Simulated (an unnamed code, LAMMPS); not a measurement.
# Amorphous Hg33S25Se8 (66 atoms): cheaper and dearer calculations compared

One fixed geometry of amorphous Hg33S25Se8 (66 atoms) is solved on a ladder of settings. A setting counts as converged where the r.m.s. difference of forces stays under 1 % of the r.m.s. force.

Program: the unnamed code. Level of theory: Kohn-Sham DFT, PBE, PAW (set soft_2), plane waves. Results are calculated unless marked as measured.

## (1) The starting structure

The cell holds 66 atoms: 33 Hg, 25 S and 8 Se. Its edges and angles: a = 12.034 Å, b = 12.034 Å, c = 12.034 Å, α = 90.0°, β = 90.0°, γ = 90.0°. 66 atoms (33 Hg, 25 S, 8 Se) placed at random at 7.67 g/cm³, melted at 2500 K for 10 ps at fixed volume with the Stillinger-Weber II-VI potential (Zhou et al., Phys. Rev. B 88, 085309 (2013)). Quenched from 2500 K to 500 K at 300 K/ps and fixed volume, held 5 ps, then minimised at fixed cell.

Before any run, some limits are plain. The quench rate of 300 K/ps is orders of magnitude faster than experiment, which tends to freeze in extra defects. The network of bonds at the start is that of the classical potential that made the cell, and needn't be the one that DFT or experiment would give. Only the Γ point is sampled, in a cell whose shortest periodic width is 12 Å. The levels lack spin–orbit coupling, which is large for the heavy elements here.

## (2) The classical run that made the cell

A classical potential makes the cell, at a small fraction of what the same run would cost in DFT.

This step: classical MD, Stillinger-Weber II-VI potential (Zhou et al., Phys. Rev. B 88, 085309 (2013)) (LAMMPS 22 Jul 2025 - Update 4).

File in.lmp:

```
# melt-quench of Hg33S25Se8
units metal
atom_style atomic
boundary p p p
region box block 0 12.0340 0 12.0340 0 12.0340
create_box 3 box
mass 1 200.5920   # Hg
mass 2 32.0600   # S
mass 3 78.9710   # Se
create_atoms 1 random 33 699039 NULL overlap 2.14 maxtry 2000
create_atoms 2 random 25 699046 NULL overlap 2.14 maxtry 2000
create_atoms 3 random 8 699053 NULL overlap 2.14 maxtry 2000
pair_style sw
pair_coeff * * CdTeZnSeHgS0.sw Hg S Se
neigh_modify delay 0 every 1 check yes
thermo_style custom step time temp pe press density
thermo_modify norm yes
timestep 0.001
thermo 100
min_style cg
minimize 1e-4 1e-4 200 2000
reset_timestep 0
velocity all create 2500 699040 mom yes dist gaussian
fix lim all nve/limit 0.05
fix lan all langevin 2500 2500 0.1 699041 zero yes
thermo 500
run 1000 post no
unfix lim
unfix lan
thermo 1666
fix md all nvt temp 2500 2500 0.1
run 10000 post no
unfix md
thermo 666
fix md all nvt temp 2500 500 0.1
run 6667 post no
unfix md
thermo 2500
fix md all nvt temp 500 500 0.1
run 5000 post no
unfix md
thermo 100
min_style cg
minimize 0 1e-3 2000 20000
write_dump all custom glass.dump id type xs ys zs modify sort id
```

Run with:

```sh
> lmp -in in.lmp -log none -nocite
```

Numbers of over 12 decimals in the logs are rounded to 6 here.

The log of the run:

```text
LAMMPS (22 Jul 2025 - Update 4)
Created orthogonal box = (0 0 0) to (12.034 12.034 12.034)
Created 33 atoms
Created 25 atoms
Created 8 atoms
   Step          Time           Temp          PotEng         Press         Density
         0   0              0              0.54188634     415905.29      7.6730171
        54   0.054          0             -1.5691311     -3929.1341      7.6730171
Minimization stats:
  Stopping criterion = energy tolerance
  Energy initial, next-to-last, final =
     0.541886335498442  -1.56900066676213  -1.56913110925386
  Force two-norm initial, final = 83.857476 0.36037248
[... 35 lines left out ...]
   Step          Time           Temp          PotEng         Press         Density
     22667   22.667         474.30076     -1.6564034      6519.1887      7.6730171
     22700   22.7           474.30076     -1.7204876      9419.1331      7.6730171
     22800   22.8           474.30076     -1.725009       8614.7691      7.6730171
     22812   22.812         474.30076     -1.7250091      8613.1348      7.6730171
Minimization stats:
  Stopping criterion = force tolerance
  Energy initial, next-to-last, final =
     -1.65640338763428  -1.72500905136598  -1.72500905229366
  Force two-norm initial, final = 8.8144041 0.0009423101
  Iterations, force evaluations = 145 288
```

## (3) Plane-wave single point

The first run fixes the reference, at a cutoff of 420 eV.

File input.yaml:

```yaml
crystal:
  lattice:
    - [12.034, 0.0, 0.0]
    - [0.0, 12.034, 0.0]
    - [0.0, 0.0, 12.034]
  atoms:
    - { symbol: Hg, position: [0.58747, 0.27832, 0.60484] }
    - { symbol: Hg, position: [0.28298, 0.40447, 0.77525] }
    - { symbol: Hg, position: [0.11319, 0.54977, 0.4898] }
    - { symbol: Hg, position: [0.24395, 0.36531, 0.23806] }
    - { symbol: Hg, position: [0.88454, 0.80795, 0.64783] }
    - { symbol: Hg, position: [0.69748, 0.12844, 0.84419] }
    - { symbol: Hg, position: [0.77475, 0.05373, 0.45904] }
    - { symbol: Hg, position: [0.58299, 0.16546, 0.27383] }
    - { symbol: Hg, position: [0.33264, 0.08561, 0.78976] }
    - { symbol: Hg, position: [0.39513, 0.97226, 0.37756] }
    - { symbol: Hg, position: [0.34812, 0.68047, 0.278] }
    - { symbol: Hg, position: [0.843, 0.31366, 0.09655] }
    - { symbol: Hg, position: [0.99021, 0.16634, 0.83633] }
    - { symbol: Hg, position: [0.92844, 0.27031, 0.37796] }
    - { symbol: Hg, position: [0.39942, 0.63652, 0.60432] }
    - { symbol: Hg, position: [0.58827, 0.5109, 0.1101] }
    - { symbol: Hg, position: [0.94457, 0.59746, 0.20656] }
    - { symbol: Hg, position: [0.10828, 0.65329, 0.79438] }
    - { symbol: Hg, position: [0.05707, 0.41472, 0.98751] }
    - { symbol: Hg, position: [0.86178, 0.94273, 0.08495] }
    - { symbol: Hg, position: [0.03798, 0.84242, 0.30508] }
    - { symbol: Hg, position: [0.58352, 0.54947, 0.7845] }
    - { symbol: Hg, position: [0.93359, 0.46877, 0.65857] }
    - { symbol: Hg, position: [0.53026, 0.85978, 0.06136] }
    - { symbol: Hg, position: [0.67187, 0.74498, 0.36323] }
    - { symbol: Hg, position: [0.63395, 0.47003, 0.43441] }
    - { symbol: Hg, position: [0.33645, 0.22466, 0.49822] }
    - { symbol: Hg, position: [0.81755, 0.63663, 0.92522] }
    - { symbol: Hg, position: [0.3711, 0.1036, 0.08672] }
    - { symbol: Hg, position: [0.04852, 0.04705, 0.58315] }
    - { symbol: Hg, position: [0.56503, 0.87954, 0.62577] }
    - { symbol: Hg, position: [0.24535, 0.85851, 0.56822] }
    - { symbol: Hg, position: [0.11987, 0.95482, 0.90156] }
    - { symbol: S, position: [0.48256, 0.32523, 0.1569] }
    - { symbol: S, position: [0.74152, 0.31358, 0.2853] }
    - { symbol: S, position: [0.32042, 0.61789, 0.81315] }
    - { symbol: S, position: [0.38336, 0.86248, 0.73768] }
    - { symbol: S, position: [0.84903, 0.13329, 0.99095] }
    - { symbol: S, position: [0.01628, 0.62536, 0.9917] }
    - { symbol: S, position: [0.60907, 0.66568, 0.55552] }
    - { symbol: S, position: [0.38833, 0.25766, 0.91871] }
    - { symbol: S, position: [0.06067, 0.85122, 0.0855] }
    - { symbol: S, position: [0.73603, 0.573, 0.25249] }
    - { symbol: S, position: [0.08414, 0.85275, 0.71596] }
    - { symbol: S, position: [0.32726, 0.91651, 0.98002] }
    - { symbol: S, position: [0.07006, 0.36011, 0.78287] }
    - { symbol: S, position: [0.72866, 0.82638, 0.96777] }
    - { symbol: S, position: [0.73404, 0.44694, 0.97635] }
    - { symbol: S, position: [0.25819, 0.44313, 0.03579] }
    - { symbol: S, position: [0.59574, 0.32018, 0.81585] }
    - { symbol: S, position: [0.19787, 0.17806, 0.6551] }
    - { symbol: S, position: [0.51278, 0.65414, 0.97424] }
    - { symbol: S, position: [0.86112, 0.12493, 0.6606] }
    - { symbol: S, position: [0.79841, 0.623, 0.71354] }
    - { symbol: S, position: [0.50054, 0.82535, 0.26801] }
    - { symbol: S, position: [0.18744, 0.73077, 0.40723] }
    - { symbol: S, position: [0.27346, 0.68872, 0.07917] }
    - { symbol: S, position: [0.73097, 0.92158, 0.74612] }
    - { symbol: Se, position: [0.26666, 0.14407, 0.28835] }
    - { symbol: Se, position: [0.81026, 0.31404, 0.56432] }
    - { symbol: Se, position: [0.55244, 0.07659, 0.50152] }
    - { symbol: Se, position: [0.29546, 0.44311, 0.54947] }
    - { symbol: Se, position: [0.05228, 0.43939, 0.31533] }
    - { symbol: Se, position: [0.85086, 0.85041, 0.43371] }
    - { symbol: Se, position: [0.03691, 0.06851, 0.36314] }
    - { symbol: Se, position: [0.42853, 0.48041, 0.33043] }
kpoints:
  mp_grid: { grid: [1, 1, 1] }
hamiltonian:
  xc: pbe
scf:
  occupations: { method: gaussian, width: 0.05 }
output:
  forces: true
  stress: true
  populations: true
  dos:
    method: { smearing: { sigma: 0.1 } }
    de: 0.1
    projected: { site_lists: { Hg: [Hg], S: [S], Se: [Se] } }
  eigenvalues: true
  write_density: true
  write_potential: true
  volumetric_format: npy
  elf: true
```

Run with:

```sh
> dft run input.yaml --threads 4 --pin off --max-ram 8192MiB --backend cpu --events-out ev --progress --plain --runs-dir out
```

The log of the run:

```text
Engine: dft, aarch64-unknown-linux-gnu
Pseudopotentials: kind: paw
Pseudopotential: Hg, paw, valence charge 20, recommended cutoff 420 eV (normal), Hg.paw
Pseudopotential: S, paw, valence charge 6, recommended cutoff 420 eV (normal), S.paw
Pseudopotential: Se, paw, valence charge 16, recommended cutoff 420 eV (normal), Se.paw
Functional definition: PBE
  parameter kappa = 0.804
  parameter beta = 0.066725
  exchange = pbe_x(kappa = kappa, mu = beta*pi^2/3)
  correlation = pbe_c(beta = beta)
Crystal: 66 atoms, lattice volume = 1742.730 Å³
Basis set: ecut = 420 eV, 34049 PW (Γ), exchange–correlation on 162×162×162 points (8 copies of the dense FFT grid, shifted against one another)
Bands: 563, of which v1, the nominal top of the filled ones, is band 469 counted from 1 (468 counted from 0)
Symmetry: 1 space group operations
Space group: P1 (ITA 1), of the structure as read, at distance tolerance 1.2e-4 Å
k-points: 1
Non-local potential: Hg, projectors of the file, l = 0: 3, l = 1: 2, l = 2: 2, l = 3: 1
Non-local potential: S, projectors of the file, l = 0: 2, l = 1: 2, l = 2: 2
Non-local potential: Se, projectors of the file, l = 0: 2, l = 1: 2, l = 2: 3, l = 3: 1
PAW form: soft (Blöchl's): semilocal exchange-correlation on the pseudo side does not see the compensation charge
PAW one-centre angular grid: Hg, 590 points (default); XC on 64 Gauss nodes
PAW one-centre angular grid: S, 110 points (default); XC on 64 Gauss nodes
PAW one-centre angular grid: Se, 590 points (default); XC on 64 Gauss nodes
Initial density: superposition of atomic densities (neutral atoms: chi_scale 0, normalization atom), corrected by the library's trained network
Initial wavefunctions: pseudopotential atomic-orbital guess
Functional: x = pbe(κ = 0.804, μ = 0.219515), c = pbe(β = 0.066725)
SCF iter   1: F=—  HF=-522134.705821 eV  |F-HF|=—  |Δ(HF+E_count)|=         —  Δρ=4.74e-3  dr2=1.13e0  ethr=1.77e-3  ⟨swp⟩=5.0  Hψ=1838  notcnv=0  defer=55
preconditioner: auto → LDOS  [insulator: Δε(μ)=0.095 eV  Ē_g=9.856 eV  σ=0.050 eV  W_gap=0.82  n_scr=460 (ndim 8)  ℏωp=21.7 eV  f_vac=0.110  D(μ)=18.59/eV (n_scr^D=80)  ε∞_Penn≈5.8  β→1.0]
SCF iter   2: F=—  HF=-522134.653034 eV  |F-HF|=—  |Δ(HF+E_count)|=   5.28e-2  Δρ=2.97e-3  dr2=4.61e-1  ethr=1.21e-4  ⟨swp⟩=3.0  Hψ=926  notcnv=0  defer=84
SCF iter   3: F=—  HF=-522134.602479 eV  |F-HF|=—  |Δ(HF+E_count)|=   5.06e-2  Δρ=7.92e-4  dr2=3.52e-2  ethr=4.92e-5  ⟨swp⟩=2.0  Hψ=772  notcnv=0  defer=84
SCF iter   4: F=—  HF=-522134.597854 eV  |F-HF|=—  |Δ(HF+E_count)|=   4.62e-3  Δρ=3.05e-4  dr2=4.47e-3  ethr=3.75e-6  ⟨swp⟩=2.0  Hψ=777  notcnv=0  defer=84
SCF iter   5: F=—  HF=-522134.597544 eV  |F-HF|=—  |Δ(HF+E_count)|=   3.10e-4  Δρ=1.72e-4  dr2=1.27e-3  ethr=4.76e-7  ⟨swp⟩=2.0  Hψ=733  notcnv=0  defer=84
SCF iter   6: F=—  HF=-522134.597423 eV  |F-HF|=—  |Δ(HF+E_count)|=   1.21e-4  Δρ=9.72e-5  dr2=4.59e-4  ethr=1.35e-7  ⟨swp⟩=2.0  Hψ=579  notcnv=0  defer=84
SCF iter   7: F=—  HF=-522134.597311 eV  |F-HF|=—  |Δ(HF+E_count)|=   1.13e-4  Δρ=5.16e-5  dr2=1.23e-4  ethr=4.89e-8  ⟨swp⟩=2.0  Hψ=551  notcnv=0  defer=84
SCF iter   8: F=—  HF=-522134.597360 eV  |F-HF|=—  |Δ(HF+E_count)|=   4.91e-5  Δρ=2.91e-5  dr2=3.73e-5  ethr=1.31e-8  ⟨swp⟩=2.0  Hψ=578  notcnv=0  defer=84
SCF iter   9: F=—  HF=-522134.603247 eV  |F-HF|=—  |Δ(HF+E_count)|=   5.89e-3  Δρ=1.61e-5  dr2=1.19e-5  ethr=3.98e-9  ⟨swp⟩=3.0  Hψ=864  notcnv=0  defer=84
SCF iter  10: F=—  HF=-522134.603245 eV  |F-HF|=—  |Δ(HF+E_count)|=   1.36e-6  Δρ=8.09e-6  dr2=2.98e-6  ethr=1.26e-9  ⟨swp⟩=2.0  Hψ=578  notcnv=0  defer=84
SCF iter  11: F=—  HF=-522134.603245 eV  |F-HF|=—  |Δ(HF+E_count)|=   2.78e-7  Δρ=4.01e-6  dr2=7.82e-7  ethr=3.18e-10  ⟨swp⟩=2.0  Hψ=577  notcnv=0  defer=84
SCF iter  12: F=—  HF=-522134.603245 eV  |F-HF|=—  |Δ(HF+E_count)|=   8.39e-8  Δρ=1.76e-6  dr2=1.33e-7  ethr=8.34e-11  ⟨swp⟩=2.0  Hψ=578  notcnv=0  defer=84
SCF iter  13: F=-522134.603245 eV  HF=-522134.603245 eV  |F-HF|=2.41e-8  |Δ(HF+E_count)|=   1.08e-8  Δρ=8.29e-7  dr2=3.15e-8  ethr=1.07e-11  ⟨swp⟩=15.0  Hψ=4149  notcnv=0
SCF 1 converged in 13 iterations: F = -522134.603245 eV  dr2 = 3.15e-8
  greatest PAW one-centre occupation: 1.000 electrons in one spin orbital (limit 2), on the Hg atom at site 10 (counted from 0), in its partial waves of l = 0
SCF converged after 13 iterations
Free energy (F): -522134.603245 eV
Harris-Foulkes:  -522134.603245 eV  (|F-HF|=2.41e-8)
Internal energy: -522134.556909 eV  (E = F + TS)
E sigma→0 (E₀):  -522134.580077 eV
Entropy (-TS):   -0.046336 eV (-0.702 meV/atom)
Fermi energy:    8.459572 eV
--- Per-component energies (eV) ---
  E_band       = -19564.589588
  E_kinetic    = 23461.075758
  E_local      = -141684.267311  (includes V_loc(G=0)·N_el)
  E_nonlocal   = -1625.708425
  E_hartree    = 62388.488542
  E_xc         = -10489.232112
  E_vxc        = -11564.970961  (∫ρ·V_xc dr)
  E_paw        = -358462.456189  (= ΣΔE_a)
  E_vpaw       = -12927.719189  (= ΣTr[D̂ρ^β])
  E_aug_tail   = 0.026050  (compensation charges beyond the density's cutoff)
  E_ewald      = -95722.483222
  E_smearing   = -0.046336  (= −TS)
  E_closure    = -0.000000  (closes the sum)
  Σ components = -522134.603245   (vs F -522134.603245, Δ=0.00e0)
--- Forces (eV/Å), atoms counted from 1 ---
  atom   1  Hg    -0.49317437     0.56445746     0.17938022
  atom   2  Hg     0.48412731     0.07428199     0.40757192
  atom   3  Hg    -0.35948797     0.12001172     0.79506789
  atom   4  Hg     0.35562859    -0.12083352    -0.58454277
  atom   5  Hg     0.05948282    -0.10666827     0.17236695
  atom   6  Hg    -0.23099339    -0.08762799    -0.54387250
  atom   7  Hg     0.00691753     0.00299043     0.00867186
  atom   8  Hg    -0.09388204     0.46766413    -0.06462109
  atom   9  Hg     0.23134331    -0.43395977     0.28323188
  atom  10  Hg    -0.79299047    -0.34486289     0.14112553
  atom  11  Hg    -0.12972288    -0.44422116    -0.77450299
  atom  12  Hg    -0.28826986     0.32779815     0.13637662
  atom  13  Hg     0.85583120    -0.14629856     0.02315166
  atom  14  Hg    -0.02417452    -0.49173857    -0.18522292
[...]
atom  65  Se    -0.08071590     0.64288401     0.07544728
  atom  66  Se     0.05089952    -0.33830765    -0.20070170
  max |Σ_I F_I| component: 4.50e-6 eV/Å
--- Stress (GPa, compression-positive) ---
        1.929251       0.331126       0.537445
        0.331126       0.521898       0.413994
        0.537445       0.413994       1.283416
  P = ⅓ Tr σ = 1.2449 GPa (12.449 kbar)
--- Band table (eV) ---
  k-point 0: bands = ["-106.5028", "-106.4392", "-106.4335", "-106.3574", [... 547 levels ...], "14.6162", "14.6720", "14.6911", "14.7609", "14.8085", "14.8205", "14.9038", "14.9212", "15.0043", "15.1039", "15.1075", "15.1918"]
--- Löwdin populations: 66 sites ---
  site symbol       q [e]
     0     Hg     19.2212
     1     Hg     18.9950
     2     Hg     19.1235
[...]
65     Se     16.5335
  spilling = 0.007693 (of n_electrons = 938.000000)
```

Wall time 44 s (4 threads of Arm Neoverse V2, shared host); peak memory 2.7 GiB.

The column dr2 measures how far the density is from self-consistency, as an energy; F and HF (Harris–Foulkes) agree once it is small.

Numbers from this run:

| Item | Value |
| --- | --- |
| free energy | -522134.6032 eV |
| free energy per atom | -7911.1304 eV/atom |
| SCF cycles | 13 |
| pressure | 1.245 GPa |
| r.m.s. force component | 0.3906 eV/Å |
| longest force | 1.248 eV/Å |
| Fermi energy | 8.46 eV |
| levels partly filled by over 2 per cent | 2 |
| spilling of the projection | 0.007693 |

The r.m.s. force component of 0.39 eV/Å and the pressure of 1.2 GPa set the scale for the differences below.

## (4) Support functions low

The cell is solved in localised support functions.

This step: Kohn-Sham DFT, PBE, PAW (set soft_2), localised support functions (low) (unnamed code).

input.yaml, the sections that differ from step 3:

```yaml
scf:
  occupations: { method: gaussian, width: 0.05 }
  eigensolver: { kind: { support_functions: { accuracy: low } } }
  max_iter: 150
output:
  forces: true
  stress: true
  populations: true
  dos:
    method: { smearing: { sigma: 0.15 } }
    de: 0.1
    projected: { site_lists: { Hg: [Hg], S: [S], Se: [Se] } }
  eigenvalues: true
# crystal, kpoints, hamiltonian: as in step 3
```

The log of the run:

```text
Warning: scf.eigensolver.kind.support_functions: disabling space-group detection — the functions' gradient is summed over unrotated k-points, so no spatial operation reduces the k-mesh or symmetrises the density; time reversal is kept, so that k and −k are solved as one point where they differ and the mesh holds both, and exact exchange and, on two spinor components, a DFT+U term hold to it where the run has them: [...]
settings of this run that can trade accuracy for cost: scf.eigensolver.kind.support_functions; scf.eigensolver.kind.support_functions.accuracy: low [...]
[...]
Crystal: 66 atoms, lattice volume = 1742.730 Å³
Basis set: ecut = 420 eV, 34049 PW (Γ), exchange–correlation on 162×162×162 points (8 copies of the dense FFT grid, shifted against one another)
Bands: 563, of which v1, the nominal top of the filled ones, is band 469 counted from 1 (468 counted from 0)
Symmetry: 1 space group operations
k-points: 1
[...]
SCF iter   1: F=—  HF=-522110.270024 eV  |F-HF|=—  |Δ(HF+E_count)|=         —  Δρ=3.76e-2  dr2=8.36e1  ethr=1.00e-1
[...]
SCF iter  15: F=—  HF=-522134.620773 eV  |F-HF|=—  |Δ(HF+E_count)|=   8.60e-3  Δρ=2.01e-5  dr2=2.14e-5  ethr=8.82e-9  κ⁻¹=1.1e-4(r=7)
SCF iter  16: F=-522134.627424 eV  HF=-522134.627428 eV  |F-HF|=4.44e-6  |Δ(HF+E_count)|=   6.66e-3  Δρ=1.40e-5  dr2=1.19e-5  ethr=2.28e-9
SCF 1 converged in 16 iterations: F = -522134.700801 eV  dr2 = 1.19e-5
[...]
output.dos: on the support functions the solved levels are converged up to 4.932 eV from the Fermi level, so that the curves end at 4.083 eV, below the run's highest bands: a larger scf.n_extra_bands or scf.max_iter (beside forces or a stress its default or more) can extend them
SCF converged after 16 iterations
Stability not checked: this state was not tested for a lower state beside it, because the mixer in use, unlike msr1, does not test its closes by its own steps (another_mixer; see scf.mixing.algorithm and scf.lower_state_search)
Free energy (F): -522134.700801 eV
[...]
Internal energy: -522134.654818 eV  (E = F + TS)
E sigma→0 (E₀):  -522134.677809 eV
Entropy (-TS):   -0.045983 eV (-0.697 meV/atom)
Fermi energy:    8.459702 eV
[...]
Σ components = -522134.700801   (vs F -522134.700801, Δ=0.00e0)
--- Forces (eV/Å), atoms counted from 1 ---
  atom   1  Hg    -0.49088727     0.56390871     0.17904598
  atom   2  Hg     0.48267716     0.07519323     0.40751928
  atom   3  Hg    -0.35806590     0.11884822     0.79527460
  atom   4  Hg     0.35557457    -0.12043669    -0.58295634
[...]
atom  66  Se     0.05180305    -0.33778170    -0.19949154
  max |Σ_I F_I| component: 1.03e-2 eV/Å
--- Stress (GPa, compression-positive) ---
        1.941467       0.331443       0.537806
        0.331444       0.534868       0.413775
        0.537805       0.413774       1.295903
  P = ⅓ Tr σ = 1.2574 GPa (12.574 kbar)
--- Band table (eV) ---
[...]
--- Löwdin populations: 66 sites ---
  site symbol       q [e]
     0     Hg     19.2211
     1     Hg     18.9949
     2     Hg     19.1234
[...]
65     Se     16.5336
  spilling = 0.007689 (of n_electrons = 938.000000)
[...]
```

Wall time 3.1 min (4 threads); peak memory 3.1 GiB; 12 min of CPU time.

The program notes that the band table was not solved further than the SCF left it, the correction for the support functions is uncertain and it switched symmetry off.

Keys that differ from the reference: support_functions.accuracy = "low" and scf.max_iter = 150.

Forces differ from the reference by 0.81 meV/Å r.m.s., 0.21 % of their size, well within a tolerance of 1 %; the energy by -1.5 meV/atom. It took 3.1 min and 16 cycles; the reference's time can't be set against it, since the two runs asked for unlike analyses.

[end of part 1 of 3]

[Logs are printed without paths, hosts, clocks, repeated set-up lines and the standing remarks that a program may print on its own settings, such as how far it seeks lower states.]

[Hosts, paths, dates, database ids (printed as entryN), source tags and the programs' standing remarks are cut or masked in the printed files.]
